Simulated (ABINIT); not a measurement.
# RbH (Fm-3m): G0W0 in ABINIT against the k mesh, part 2 of 2

Wanted: the cheapest k mesh that holds the gap of RbH (Fm-3m).

ABINIT 10.8.3; LDA and many-body steps on it, plane waves. Known limits of the many-body steps: not at the basis limit; no spin-orbit coupling.

So far. Step 4 (Empty states on the mesh, 6×6×6 mesh, 40 bands): On this mesh the gap is 2.536 eV. Step 5 (Screening, 2×2×2 mesh, 36 bands, screening to 106.1 eV): Local fields lower ε∞ by 12 %. On a Γ-centred mesh this coarse the value itself is usually too large, while a short band sum pulls it down.

The database entry behind the starting cell differs from later determinations by our own check (0.1 to 0.3 % short, probably kX units), so it need not match the best structure at ambient conditions.

## 8. 4×4×4

The self-energy is evaluated for the states that the input lists, and the levels follow from it, in one-shot runs by the linearised quasiparticle equation.

This step: G0W0 on LDA, plane waves, norm-conserving pseudopotentials.

run.abi

```
acell 3*1.0 Angstrom
rprim 
  0.000000000000 3.018500000000 3.018500000000
  3.018500000000 0.000000000000 3.018500000000
  3.018500000000 3.018500000000 0.000000000000
ntypat 2
znucl 37 1
natom 2
typat 1 2
xred 
  0.000000000000 0.000000000000 0.000000000000
  0.500000000000 0.500000000000 0.500000000000
pp_dirpath "pseudos"
pseudos "Rb.upf, H.upf"
ecut 31
ngkpt 4 4 4
nshiftk 1
shiftk 0 0 0
kptopt 1
chksymbreak 0
istwfk *1
occopt 1
irdwfk 1
optdriver 4
nband 36
gwcalctyp 0
ecutsigx 31
symsigma 1
nkptgw 2
kptgw 
  0.5000000000 0.0000000000 0.0000000000
  0.0000000000 0.0000000000 0.0000000000
bdgw 
  3 8
  2 9
ecuteps 3.9
irdscr 1
ppmodel 1
indata_prefix "in"
outdata_prefix "out"
tmpdata_prefix "tmp"
```

Launch:

```bash
OMP_NUM_THREADS=1 mpirun -n 4 abinit run.abi > log
```

Numbers of over 12 decimals in the logs are rounded to 6 here.

Output:

```text
.Version 10.8.3 of ABINIT. v10.8.2 released Aug 2026.

 Symmetries : space group Fm -3 m (#225); Bravais cF (face-center cubic)
[... echo of the input left out ...]
== DATASET  1 ==================================================================
-   mpi_nproc: 4, omp_nthreads: 1 (-1 if OMP is not activated)

--- !DatasetInfo
iteration_state: {dtset: 1, }
dimensions: {natom: 2, nkpt: 8, mband: 36, nsppol: 1, nspinor: 1, nspden: 1, mpw: 3119, }
cutoff_energies: {ecut:  31.0, pawecutdg:  -1.0, }
electrons: {nelect:   1.00000000E+01, charge:   0.00000000E+00, occopt:   1.00000000E+00, tsmear:   1.00000000E-02, }

 SIGMA: Calculation of the GW corrections

 Based on a program developped by R.W. Godby, V. Olevano, G. Onida, and L. Reining.
 Incorporated in ABINIT by V. Olevano, G.-M. Rignanese, and M. Torrent.
.Using double precision arithmetic ; gwpc =  8

[... cell and pseudopotentials left out ...]
--------------------------------------------------------------------------------

 ==== K-mesh for the wavefunctions ====
 Number of points in the irreducible wedge :     8
[... list of points left out ...]
 Together with 48 symmetry operations and time-reversal symmetry
 yields    64 points in the full Brillouin Zone.

 ==== Q-mesh for screening function ====
 Number of points in the irreducible wedge :     8
[... list of points left out ...]
 Together with 48 symmetry operations and time-reversal symmetry
 yields    64 points in the full Brillouin Zone.

 vcoul_init : cutoff-mode = AUXILIARY_FUNCTION
 q-points for optical limit:   1
     1)      0.000010    0.000020    0.000030
 setmesh: FFT mesh size selected  =    45x   45x   45
          total number of points  =        91125

 Number of electrons calculated from density =   10.0000; Expected =   10.0000
[...]
number of omega for Sigma on real axis              0
 max omega for Sigma on real axis  [eV]           0.00
 zcut for avoiding poles [eV]                     0.10

 EPSILON^-1 parameters (SCR file):
 dimension of the eps^-1 matrix on file            137
 dimension of the eps^-1 matrix used               137
 number of plane-waves for wavefunctions          3119
 number of bands                                    36
 number of q-points in IBZ                           8
 number of frequencies                               2
 number of real frequencies                          1
 number of imag frequencies                          1

 matrix elements of self-energy operator (all in [eV])

 Perturbative Calculation

--- !SelfEnergy_ee
iteration_state: {dtset: 1, }
kpoint     : [   0.500,    0.000,    0.000, ]
spin       : 1
KS_gap     :    2.536
QP_gap     :    4.944
Delta_QP_KS:    2.409
data: !SigmaeeData |
     Band     E0 <VxcDFT>   SigX SigC(E0)      Z dSigC/dE  Sig(E)    E-E0       E
        3 -10.629 -15.147 -20.890   3.176   0.779  -0.283 -17.147  -2.000 -12.629
        4 -10.629 -15.147 -20.890   3.176   0.779  -0.283 -17.147  -2.000 -12.629
        5  -0.550 -10.050 -13.445   1.735   0.783  -0.278 -11.349  -1.298  -1.848
[...]
--- !SelfEnergy_ee
iteration_state: {dtset: 1, }
kpoint     : [   0.000,    0.000,    0.000, ]
spin       : 1
KS_gap     :    8.543
QP_gap     :   11.053
Delta_QP_KS:    2.510
data: !SigmaeeData |
     Band     E0 <VxcDFT>   SigX SigC(E0)      Z dSigC/dE  Sig(E)    E-E0       E
[...]
8   6.044  -8.470  -3.307  -3.064   0.823  -0.215  -6.742   1.728   7.771
        9   6.044  -8.470  -3.307  -3.064   0.823  -0.215  -6.742   1.728   7.771

== END DATASET(S) ==============================================================
================================================================================

 -outvars: echo values of variables after computation  --------
           etotal      0.0000000000E+00
            nband          36
             nkpt           8
          spgroup         225
 [... the other variables as echoed above ...]

 Calculation completed.
```

Run time: 3.4 s. Hardware: 4 MPI ranks of Arm Neoverse V2, shared host; peak memory 0.5 GiB.

Numbers from this step:

```
G0W0 gap on the points computed              : 4.944 eV
starting gap on the mesh                     : 2.536 eV
k of the valence top                         : 0.5, 0, 0
k of the conduction bottom                   : 0.5, 0, 0
Z at the valence top                         : 0.783
Z at the conduction bottom                   : 0.838
least direct G0W0 gap on the computed points : 4.944 eV
```

The gap on the mesh goes from 2.54 eV to 4.94 eV, a correction of +2.41 eV.

## 9. Screening, 6×6×6 mesh, 36 bands, screening to 106.1 eV

This step: RPA screening on LDA, plane waves, norm-conserving pseudopotentials.

Edit run.abi of step 8 so:

```diff
@@ -15,3 +15,3 @@
 ecut 31
-ngkpt 4 4 4
+ngkpt 6 6 6
 nshiftk 1
@@ -23,17 +23,8 @@
 irdwfk 1
-optdriver 4
+optdriver 3
 nband 36
-gwcalctyp 0
-ecutsigx 31
-symsigma 1
-nkptgw 2
-kptgw 
-  0.5000000000 0.0000000000 0.0000000000
-  0.0000000000 0.0000000000 0.0000000000
-bdgw 
-  3 8
-  2 9
 ecuteps 3.9
-irdscr 1
-ppmodel 1
+inclvkb 2
+awtr 1
+symchi 1
 indata_prefix "in"
```

Output:

```text
.Version 10.8.3 of ABINIT. v10.8.2 released Aug 2026.

 Symmetries : space group Fm -3 m (#225); Bravais cF (face-center cubic)
[... echo of the input left out ...]
== DATASET  1 ==================================================================
-   mpi_nproc: 4, omp_nthreads: 1 (-1 if OMP is not activated)

--- !DatasetInfo
iteration_state: {dtset: 1, }
dimensions: {natom: 2, nkpt: 16, mband: 36, nsppol: 1, nspinor: 1, nspden: 1, mpw: 3119, }
cutoff_energies: {ecut:  31.0, pawecutdg:  -1.0, }
[...]
--------------------------------------------------------------------------------
[... chi0 elements left out ...]
 For q-point:  0.000010 0.000020 0.000030
  dielectric constant =   2.7904
  dielectric constant without local fields =   3.2013

  Average fulfillment of the sum rule on Im[epsilon] for q-point    1 :     63.81  [%]
[... wings left out ...]
  q-point number  2        q = ( 0.166667, 0.000000, 0.000000) [r.l.u.]
--------------------------------------------------------------------------------
[... chi0 elements left out ...]
  Average fulfillment of the sum rule on Im[epsilon] for q-point    2 :     89.44  [%]

 [... 14 further q-points ...]
```

Wall time 16 s (4 MPI ranks); peak memory 0.67 GiB.

This step gave:

* ε∞ with local fields, on this mesh, along the program's q direction: 2.790
* the same without local fields: 3.201
* plasma frequency: 15.83 eV
* plane waves in the screening matrix: 137

## 10. 6×6×6

This step: G0W0 on LDA, plane waves, norm-conserving pseudopotentials.

Edit run.abi of step 9 so:

```diff
@@ -23,8 +23,17 @@
 irdwfk 1
-optdriver 3
+optdriver 4
 nband 36
+gwcalctyp 0
+ecutsigx 31
+symsigma 1
+nkptgw 2
+kptgw 
+  0.5000000000 0.0000000000 0.0000000000
+  0.0000000000 0.0000000000 0.0000000000
+bdgw 
+  3 8
+  2 9
 ecuteps 3.9
-inclvkb 2
-awtr 1
-symchi 1
+irdscr 1
+ppmodel 1
 indata_prefix "in"
```

Output:

```text
.Version 10.8.3 of ABINIT. v10.8.2 released Aug 2026.

 Symmetries : space group Fm -3 m (#225); Bravais cF (face-center cubic)
[... echo of the input left out ...]
== DATASET  1 ==================================================================
-   mpi_nproc: 4, omp_nthreads: 1 (-1 if OMP is not activated)

--- !DatasetInfo
iteration_state: {dtset: 1, }
dimensions: {natom: 2, nkpt: 16, mband: 36, nsppol: 1, nspinor: 1, nspden: 1, mpw: 3119, }
cutoff_energies: {ecut:  31.0, pawecutdg:  -1.0, }
[...]
Band     E0 <VxcDFT>   SigX SigC(E0)      Z dSigC/dE  Sig(E)    E-E0       E
[...]
8   6.044  -8.471  -3.312  -3.065   0.825  -0.212  -6.744   1.727   7.770
        9   6.044  -8.471  -3.312  -3.065   0.825  -0.212  -6.744   1.727   7.770

== END DATASET(S) ==============================================================
================================================================================

 -outvars: echo values of variables after computation  --------
           etotal      0.0000000000E+00
            nband          36
             nkpt          16
          spgroup         225
 [... the other variables as echoed above ...]

 Calculation completed.
```

It took 5.8 s on 4 MPI ranks; peak memory 0.65 GiB; 23 s of CPU time.

Numbers from this step:

```yaml
g0w0_gap_on_the_points_computed: 4.983 eV
starting_gap_on_the_mesh: 2.536 eV
k_of_the_valence_top: 0.5, 0, 0
k_of_the_conduction_bottom: 0.5, 0, 0
least_direct_g0w0_gap_on_the_computed_points: 4.983 eV
```

Against the run before, the gap moves by +0.039 eV.

## 11. The runs together

Times are wall times on 4 MPI ranks of Arm Neoverse V2, shared host, good to a factor of about two. A run's time includes the screening step that it read.

```tsv
run	mesh	bands	screening cutoff (eV)	DFT gap (eV)	gap on the mesh (eV)	direct (eV)	ε∞ used	time
2×2×2	2×2×2	36	106.1	2.536	4.366	4.366	4.95	4.3 s
4×4×4	4×4×4	36	106.1	2.536	4.944	4.944	2.90	7.3 s
6×6×6	6×6×6	36	106.1	2.536	4.983	4.983	2.79	22 s
```

## 12. What came out

| Property | Result |
| --- | --- |
| 2×2×2 | 4.366 eV |
| 4×4×4 | 4.944 eV |
| 6×6×6 | 4.983 eV |
| known limits | not at the basis limit; no spin-orbit coupling; coarse k mesh |

What this shows: The setting moved: k mesh. From 2×2×2 to 6×6×6 the gap moves by +0.62 eV, for 5.1 times the time. The last step still moves it by +0.039 eV. Bands and screening cutoff are coupled, so a series along one setting does not show full convergence. Bands and cutoff are finite, so the gap is not at the basis limit. The miss can reach some tenths of an eV and take either sign; the mesh is an error of its own. In the G0W0 runs levels were corrected at 2 k points alone, so a gap called «on the mesh» is the least over those, and an edge elsewhere would be missed. The 2×2×2 mesh is coarse for this cell, which bears on the long-range parts of exchange and screening. The many-body steps are scalar-relativistic: spin-orbit coupling is not in them.

[Paths, hosts, dates, memory and timing lines, banners, echoed tables and standing remarks are left out of the program output.]

[Logs are printed without paths, hosts, clocks, repeated set-up lines and the standing remarks that a program may print on its own settings, such as how far it seeks lower states.]

[Runs of the session that timed out or met a known fault of the program may be left out.]

[Hosts, paths, dates, database ids (printed as entryN), source tags and the programs' standing remarks are cut or masked in the printed files.]

[G0W0 gaps are taken among the corrected bands and points alone; a level outside them can change the order at an edge.]

[Where the unnamed code stands beside ABINIT at settings called matched, ABINIT's density can come from a denser mesh and the files from another edition; pairs whose starting gaps differed by over 0.03 eV were left out, so agreement reads better than it is.]
